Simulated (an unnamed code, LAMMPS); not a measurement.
# Gaps and forces of Ga2O3 with crystalline order left by the classical run (80 atoms) up the ladder of functionals

What does exact exchange change in Ga2O3 with crystalline order left by the classical run (80 atoms)?

Method: Kohn-Sham DFT, PBE, PAW (set soft_2), plane waves, in the unnamed code.

Measured values to set the calculation against. The optical band gap of a magnetron-sputtered, nitrogen-annealed Ga2O3 film, amorphous by X-ray diffraction but with some nanocrystallites and oxygen deficiency, was obtained from its UV-visible transmittance (“Ultra‐High Performance Amorphous Ga2O3 Photodetector Arrays for Solar‐Blind Imaging”, 2021, PMC8529488): optical gap 4.98 eV.

### 1. The structure

The cell holds 80 atoms: 32 Ga and 48 O. Cell: a = 9.332 Å, b = 9.332 Å, c = 9.332 Å, α = 90.0°, β = 90.0°, γ = 90.0°. 80 atoms (32 Fe, 48 O) placed at random at 4.44 g/cm³, melted at 5000 K for 10 ps at fixed volume with the Morse and Coulomb pair potential with partial charges (Pedone, Malavasi, Menziani, Cormack and Segre, J. Phys. Chem. B 110, 11780 (2006)). Quenched from 5000 K to 300 K at 20 K/ps and fixed volume, held 10 ps at zero pressure, then minimised at fixed cell. Then Fe was replaced by Ga and the cell scaled by 1.003 (the potential has no terms for the new elements, so the cell is a start for a DFT relaxation).

Limits known from the start: The quench rate of 20 K/ps is orders of magnitude faster than experiment, which tends to freeze in extra defects. The network of bonds at the start is that of the classical potential that made the cell, and needn't be the one that DFT or experiment would give. Only the Γ point is sampled, in a cell whose shortest periodic width is 9 Å.

### 2. The classical run that made the cell

A classical potential supplies the starting structure, since it reaches far longer times than DFT.

This step: classical MD, Morse and Coulomb pair potential with partial charges (Pedone, Malavasi, Menziani, Cormack and Segre, J. Phys. Chem. B 110, 11780 (2006)) (LAMMPS 22 Jul 2025 - Update 4).

File in.lmp:

```
# melt-quench of Fe32O48
units metal
atom_style charge
boundary p p p
region box block 0 9.8526 0 9.8526 0 9.8526
create_box 2 box
mass 1 55.8450   # Fe
mass 2 15.9990   # O
create_atoms 1 random 32 180515 NULL overlap 1.5 maxtry 2000
create_atoms 2 random 48 180522 NULL overlap 1.5 maxtry 2000
pair_style hybrid/overlay pedone 5.5 coul/long 8.0
pair_coeff * * coul/long
pair_coeff 1 2 pedone 0.418981 1.620376 2.382183 2   # Fe-O
pair_coeff 2 2 pedone 0.042395 1.379316 3.618701 22   # O-O
set type 1 charge 1.8
set type 2 charge -1.2
kspace_style pppm 1.0e-4
neigh_modify delay 0 every 1 check yes
thermo_style custom step time temp pe press density
thermo_modify norm yes
timestep 0.002
thermo 100
min_style cg
minimize 1e-4 1e-4 200 2000
reset_timestep 0
velocity all create 5000 180516 mom yes dist gaussian
fix lim all nve/limit 0.05
fix lan all langevin 5000 5000 0.2 180517 zero yes
thermo 500
run 1000 post no
unfix lim
unfix lan
thermo 833
fix md all nvt temp 5000 5000 0.2
run 5000 post no
unfix md
thermo 11750
fix md all nvt temp 5000 300 0.2
run 117500 post no
unfix md
thermo 1666
fix md all npt temp 300 300 0.2 iso 0 0 2
run 5000 post no
unfix md
thermo 100
min_style cg
minimize 0 1e-3 2000 20000
write_dump all custom glass.dump id type xs ys zs modify sort id
```

Launch:

```console
> lmp -in in.lmp -log none -nocite
```

Numbers of over 12 decimals in the logs are rounded to 6 here.

The program printed:

```text
LAMMPS (22 Jul 2025 - Update 4)
Created orthogonal box = (0 0 0) to (9.8526 9.8526 9.8526)
Created 32 atoms
Created 48 atoms
PPPM initialization ...
  G vector (1/distance) = 0.37481565
  grid = 10 10 10
  estimated relative force accuracy = 7.757462e-05
   Step          Time           Temp          PotEng         Press         Density
         0   0              0             -2.8837099      755210.65      4.4359439
        73   0.146          0             -13.066744     -129820.1       4.4359439
Minimization stats:
  Stopping criterion = energy tolerance
  Energy initial, next-to-last, final =
      -2.8837099221406   -13.065722946831  -13.0667440616164
  Force two-norm initial, final = 235.44091 1.6940964
  Iterations, force evaluations = 73 85
   Step          Time           Temp          PotEng         Press         Density
[... 12 lines left out ...]
[... 1 line left out ...]
   Step          Time           Temp          PotEng         Press         Density
[... 12 lines left out ...]
   Step          Time           Temp          PotEng         Press         Density
[... 3 lines left out ...]
    128282   256.564        307.8279      -13.402177     -5955.8822      5.2540145
    128500   257            385.38845     -13.403775      2624.5039      5.2672657
   Step          Time           Temp          PotEng         Press         Density
    128500   257            385.38845     -13.40375       2644.8691      5.2672657
    128509   257.018        385.38845     -13.441995     -3394.1182      5.2672657
Minimization stats:
  Stopping criterion = linesearch alpha is zero
  Energy initial, next-to-last, final =
     -13.4037500568589  -13.4419950478927  -13.4419950478927
  Force two-norm initial, final = 10.453515 0.6699968
  Iterations, force evaluations = 9 53
```

### 3. Plane-wave single point

The first run fixes the reference, at a cutoff of 420 eV.

File input.yaml:

```yaml
crystal:
  lattice:
    - [9.33223, 0.0, 0.0]
    - [0.0, 9.33223, 0.0]
    - [0.0, 0.0, 9.33223]
  atoms:
    - { symbol: Ga, position: [0.78589, 0.89556, 0.32552] }
    - { symbol: Ga, position: [0.62037, 0.61915, 0.28569] }
    - { symbol: Ga, position: [0.78982, 0.7906, 0.98784] }
    - { symbol: Ga, position: [0.79508, 0.10034, 0.81278] }
    - { symbol: Ga, position: [0.27668, 0.14934, 0.56482] }
    - { symbol: Ga, position: [0.27759, 0.10872, 0.07836] }
    - { symbol: Ga, position: [0.42426, 0.80864, 0.01754] }
    - { symbol: Ga, position: [0.10896, 0.89586, 0.83747] }
    - { symbol: Ga, position: [0.94335, 0.62277, 0.30537] }
    - { symbol: Ga, position: [0.08683, 0.61885, 0.02424] }
    - { symbol: Ga, position: [0.27116, 0.60671, 0.784] }
    - { symbol: Ga, position: [0.60765, 0.62499, 0.80408] }
    - { symbol: Ga, position: [0.61264, 0.13934, 0.55536] }
    - { symbol: Ga, position: [0.2934, 0.85454, 0.59838] }
    - { symbol: Ga, position: [0.44844, 0.34745, 0.29623] }
    - { symbol: Ga, position: [0.45165, 0.8973, 0.32331] }
    - { symbol: Ga, position: [0.61892, 0.11082, 0.08908] }
    - { symbol: Ga, position: [0.11992, 0.89076, 0.32292] }
    - { symbol: Ga, position: [0.8114, 0.41352, 0.74497] }
    - { symbol: Ga, position: [0.94779, 0.11201, 0.09211] }
    - { symbol: Ga, position: [0.4502, 0.1204, 0.8191] }
    - { symbol: Ga, position: [0.12239, 0.35862, 0.26891] }
    - { symbol: Ga, position: [0.61047, 0.84979, 0.61276] }
    - { symbol: Ga, position: [0.46514, 0.43672, 0.58133] }
    - { symbol: Ga, position: [0.28925, 0.62073, 0.30077] }
    - { symbol: Ga, position: [0.10186, 0.41781, 0.56141] }
    - { symbol: Ga, position: [0.96445, 0.10268, 0.55224] }
    - { symbol: Ga, position: [0.11414, 0.2781, 0.88081] }
    - { symbol: Ga, position: [0.93981, 0.72424, 0.64351] }
    - { symbol: Ga, position: [0.78723, 0.40279, 0.06083] }
    - { symbol: Ga, position: [0.44228, 0.38705, 0.00972] }
    - { symbol: Ga, position: [0.79036, 0.30869, 0.3766] }
    - { symbol: O, position: [0.44062, 0.52762, 0.87505] }
    - { symbol: O, position: [0.59659, 0.27366, 0.41234] }
    - { symbol: O, position: [0.1395, 0.75112, 0.68426] }
    - { symbol: O, position: [0.28495, 0.97436, 0.2235] }
    - { symbol: O, position: [0.61802, 0.2465, 0.92034] }
    - { symbol: O, position: [0.94535, 0.98475, 0.72264] }
    - { symbol: O, position: [0.94877, 0.5158, 0.64189] }
    - { symbol: O, position: [0.28011, 0.28101, 0.40465] }
    - { symbol: O, position: [0.44629, 0.00429, 0.9857] }
    - { symbol: O, position: [0.98396, 0.27332, 0.4162] }
    - { symbol: O, position: [0.25381, 0.75072, 0.93894] }
    - { symbol: O, position: [0.9059, 0.26419, 0.90804] }
    - { symbol: O, position: [0.75338, 0.75137, 0.7074] }
    - { symbol: O, position: [0.10875, 0.24064, 0.67213] }
    - { symbol: O, position: [0.11416, 0.52404, 0.38705] }
    - { symbol: O, position: [0.63562, 0.48167, 0.66077] }
    - { symbol: O, position: [0.31354, 0.2493, 0.91343] }
    - { symbol: O, position: [0.79083, 0.72885, 0.1867] }
    - { symbol: O, position: [0.44726, 0.74184, 0.6853] }
    - { symbol: O, position: [0.78471, 0.50689, 0.36504] }
    - { symbol: O, position: [0.77359, 0.03147, 0.47768] }
    - { symbol: O, position: [0.28795, 0.77859, 0.42071] }
    - { symbol: O, position: [0.12954, 0.48318, 0.88385] }
    - { symbol: O, position: [0.44732, 0.21797, 0.15273] }
    - { symbol: O, position: [0.141, 0.01061, 0.49303] }
    - { symbol: O, position: [0.11424, 0.23199, 0.12922] }
    - { symbol: O, position: [0.95711, 0.98534, 0.24446] }
    - { symbol: O, position: [0.59722, 0.45752, 0.14499] }
    - { symbol: O, position: [0.29229, 0.46382, 0.16165] }
    - { symbol: O, position: [0.78889, 0.23272, 0.17928] }
    - { symbol: O, position: [0.45763, 0.52347, 0.39595] }
    - { symbol: O, position: [0.94229, 0.77887, 0.44189] }
    - { symbol: O, position: [0.45221, 0.99819, 0.5051] }
    - { symbol: O, position: [0.27879, 0.4856, 0.62665] }
    - { symbol: O, position: [0.76994, 0.53018, 0.90948] }
    - { symbol: O, position: [0.11287, 0.72068, 0.19914] }
    - { symbol: O, position: [0.60024, 0.76486, 0.9482] }
    - { symbol: O, position: [0.96574, 0.48167, 0.14218] }
    - { symbol: O, position: [0.78841, 0.00442, 0.99329] }
    - { symbol: O, position: [0.28786, 0.00267, 0.73804] }
    - { symbol: O, position: [0.44894, 0.72529, 0.19682] }
    - { symbol: O, position: [0.61907, 0.02114, 0.73104] }
    - { symbol: O, position: [0.10454, 0.04136, 0.96441] }
    - { symbol: O, position: [0.97158, 0.75674, 0.92277] }
    - { symbol: O, position: [0.61515, 0.9784, 0.23426] }
    - { symbol: O, position: [0.4477, 0.23987, 0.64913] }
    - { symbol: O, position: [0.62432, 0.77818, 0.42584] }
    - { symbol: O, position: [0.79568, 0.23692, 0.64364] }
kpoints:
  mp_grid: { grid: [1, 1, 1] }
hamiltonian:
  xc: pbe
scf:
  occupations: { method: gaussian, width: 0.025 }
output:
  forces: true
  stress: true
  populations: true
  dos:
    method: { smearing: { sigma: 0.08 } }
    de: 0.1
    projected: { site_lists: { Ga: [Ga], O: [O] } }
  eigenvalues: true
  write_density: true
  write_potential: true
  volumetric_format: npy
```

Launch:

```console
> dft run input.yaml --threads 4 --pin off --max-ram 8192MiB --backend cpu --events-out ev --progress --plain --runs-dir out
```

The program printed:

```text
Engine: dft, aarch64-unknown-linux-gnu
Pseudopotentials: kind: paw
Pseudopotential: Ga, paw, valence charge 13, recommended cutoff 420 eV (normal), Ga.paw
Pseudopotential: O, paw, valence charge 6, recommended cutoff 420 eV (normal), O.paw
[... 5 lines on functional and potentials left out ...]
Crystal: 80 atoms, lattice volume = 812.749 Å³
Basis set: ecut = 420 eV, 15895 PW (Γ), exchange–correlation on 128×128×128 points (8 copies of the dense FFT grid, shifted against one another)
Bands: 432, of which v1, the nominal top of the filled ones, is band 352 counted from 1 (351 counted from 0)
Symmetry: 1 space group operations
Space group: P1 (ITA 1), of the structure as read, at distance tolerance 9.3e-5 Å
k-points: 1
[... 5 lines on functional and potentials left out ...]
Initial density: superposition of atomic densities (neutral atoms: chi_scale 0, normalization atom), corrected by the library's trained network
Initial wavefunctions: pseudopotential atomic-orbital guess
Functional: x = pbe(κ = 0.804, μ = 0.219515), c = pbe(β = 0.066725)
SCF iter   1: F=—  HF=-148310.871378 eV  |F-HF|=—  |Δ(HF+E_count)|=         —  Δρ=2.56e-3  dr2=5.43e-2  ethr=1.77e-3  ⟨swp⟩=6.0  Hψ=1593  notcnv=0
preconditioner: auto → Resta (q_TF=auto, 2.664 Å⁻¹)  ε∞=4.8  [insulator: Δε(μ)=2.134 eV  Ē_g=17.775 eV  σ=0.025 eV  W_gap=1.00  n_scr=250 (ndim 8)  ℏωp=34.6 eV  f_vac=0.025  D(μ)=0.00/eV (n_scr^D=0)  ε∞_Penn≈4.8]
SCF iter   2: F=—  HF=-148310.863918 eV  |F-HF|=—  |Δ(HF+E_count)|=   7.46e-3  Δρ=1.28e-3  dr2=1.01e-2  ethr=7.71e-6  ⟨swp⟩=2.0  Hψ=856  notcnv=0  defer=72
SCF iter   3: F=—  HF=-148310.864957 eV  |F-HF|=—  |Δ(HF+E_count)|=   1.04e-3  Δρ=5.03e-4  dr2=2.72e-3  ethr=1.44e-6  ⟨swp⟩=2.0  Hψ=503  notcnv=0  defer=72
SCF iter   4: F=—  HF=-148310.864974 eV  |F-HF|=—  |Δ(HF+E_count)|=   1.73e-5  Δρ=1.73e-4  dr2=1.98e-4  ethr=3.86e-7  ⟨swp⟩=2.0  Hψ=665  notcnv=0  defer=72
SCF iter   5: F=—  HF=-148310.864999 eV  |F-HF|=—  |Δ(HF+E_count)|=   2.53e-5  Δρ=7.54e-5  dr2=4.05e-5  ethr=2.82e-8  ⟨swp⟩=2.0  Hψ=695  notcnv=0  defer=72
SCF iter   6: F=—  HF=-148310.866423 eV  |F-HF|=—  |Δ(HF+E_count)|=   1.42e-3  Δρ=2.90e-5  dr2=6.31e-6  ethr=5.75e-9  ⟨swp⟩=2.0  Hψ=668  notcnv=0  defer=72
SCF iter   7: F=—  HF=-148310.866423 eV  |F-HF|=—  |Δ(HF+E_count)|=   1.39e-7  Δρ=9.65e-6  dr2=7.37e-7  ethr=8.97e-10  ⟨swp⟩=2.0  Hψ=692  notcnv=0  defer=72
SCF iter   8: F=—  HF=-148310.866424 eV  |F-HF|=—  |Δ(HF+E_count)|=   3.96e-7  Δρ=3.72e-6  dr2=1.11e-7  ethr=1.05e-10  ⟨swp⟩=2.0  Hψ=702  notcnv=0  defer=72
SCF iter   9: F=-148310.866424 eV  HF=-148310.866424 eV  |F-HF|=7.33e-9  |Δ(HF+E_count)|=   4.21e-8  Δρ=1.89e-6  dr2=2.48e-8  ethr=1.42e-11  ⟨swp⟩=15.0  Hψ=3364  notcnv=0
SCF 1 converged in 9 iterations: F = -148310.866424 eV  dr2 = 2.48e-8
  greatest PAW one-centre occupation: 0.998 electrons in one spin orbital (limit 2), on the Ga atom at site 12 (counted from 0), in its partial waves of l = 2
SCF converged after 9 iterations
Free energy (F): -148310.866424 eV
Harris-Foulkes:  -148310.866424 eV  (|F-HF|=7.33e-9)
Internal energy: -148310.866424 eV  (E = F + TS)
E sigma→0 (E₀):  -148310.866424 eV
Fermi energy:    9.830947 eV
--- Per-component energies (eV) ---
  E_band       = -457.557608
  E_kinetic    = 12171.135911
  E_local      = -71298.595667  (includes V_loc(G=0)·N_el)
  E_nonlocal   = 16182.728615
  E_hartree    = 32117.486099
  E_xc         = -5699.668004
  E_vxc        = -6323.338958  (∫ρ·V_xc dr)
  E_paw        = -71559.722115  (= ΣΔE_a)
  E_vpaw       = -15424.582469  (= ΣTr[D̂ρ^β])
  E_aug_tail   = 0.115092  (compensation charges beyond the density's cutoff)
  E_ewald      = -60224.346355
  E_smearing   = -0.000000  (= −TS)
  E_closure    = 0.000000  (closes the sum)
  Σ components = -148310.866424   (vs F -148310.866424, Δ=0.00e0)
--- Forces (eV/Å), atoms counted from 1 ---
  atom   1  Ga    -0.30400977     0.31169214     0.03841977
  atom   2  Ga     0.54460529    -0.55220702    -0.15305752
  atom   3  Ga     0.13172524     0.39962280     0.85785739
  atom   4  Ga     0.26397516     0.19272474    -0.22644194
  atom   5  Ga    -0.05814445     0.00869904    -0.40085709
  atom   6  Ga     0.07649730    -0.15829125     0.39342946
  atom   7  Ga    -0.04643398    -0.01629516     0.02005390
  atom   8  Ga    -0.12734833     0.27670232    -0.05206462
  atom   9  Ga    -0.17900130    -0.47802757    -0.49210165
  atom  10  Ga    -0.46670913    -0.28867604     0.30629113
  atom  11  Ga     0.43498423    -0.68938971     0.79758583
  atom  12  Ga    -0.46659274    -0.72936863     0.14954756
  atom  13  Ga    -0.00466247    -0.50487154    -0.01548269
  atom  14  Ga     0.93907388     0.52428147     0.67332750
[...]
atom  79  O      0.01865790     0.12004445    -0.84124377
  atom  80  O     -0.08790001    -0.11093536     0.31954725
  max |Σ_I F_I| component: 1.57e-5 eV/Å
--- Stress (GPa, compression-positive) ---
        1.678607      -0.513311      -0.546690
       -0.513311       7.132293       1.822427
       -0.546690       1.822427      10.353833
  P = ⅓ Tr σ = 6.3882 GPa (63.882 kbar)
--- Band table (eV) ---
  k-point 0: bands = ["-10.5437", "-10.1034", "-10.0150", "-9.9372", [... 416 levels ...], "19.6208", "19.6910", "19.7781", "19.7877", "19.8180", "19.9129", "20.0160", "20.0657", "20.0972", "20.1639", "20.2016", "20.2163"]
--- Löwdin populations: 80 sites ---
  site symbol       q [e]
     0     Ga     11.9913
     1     Ga     11.9720
     2     Ga     11.9222
[...]
79      O      6.6385
  spilling = 0.003100 (of n_electrons = 704.000000)
```

Run time: 18 s. Hardware: 4 threads of Arm Neoverse V1, shared host; peak memory 1.2 GiB; 66 s of CPU time.

In the SCF lines HF is the Harris–Foulkes energy and dr2 the Hartree energy of the density residual, in eV; the loop may stop once dr2 is under the threshold and the program's other checks hold. Hψ counts applications of the Hamiltonian.

Numbers from this run:

```yaml
free_energy: -148310.8664 eV
free_energy_per_atom: -1853.8858 eV/atom
scf_cycles: 9
pressure: 6.388 GPa
r_m_s_force_component: 0.373 eV/Å
longest_force: 1.505 eV/Å
fermi_energy: 9.831 eV
spacing_of_highest_filled_and_lowest_empty_level: 2.119 eV
spilling_of_the_projection: 0.0031
```

The r.m.s. force component of 0.37 eV/Å and the pressure of 6.4 GPa set the scale for the differences below.

(Part 1 of 4 ends here.)

[Logs are printed without paths, hosts, clocks, repeated set-up lines and the standing remarks that a program may print on its own settings, such as how far it seeks lower states.]

[Hosts, paths, dates, database ids (printed as entryN), source tags and the programs' standing remarks are cut or masked in the printed files.]
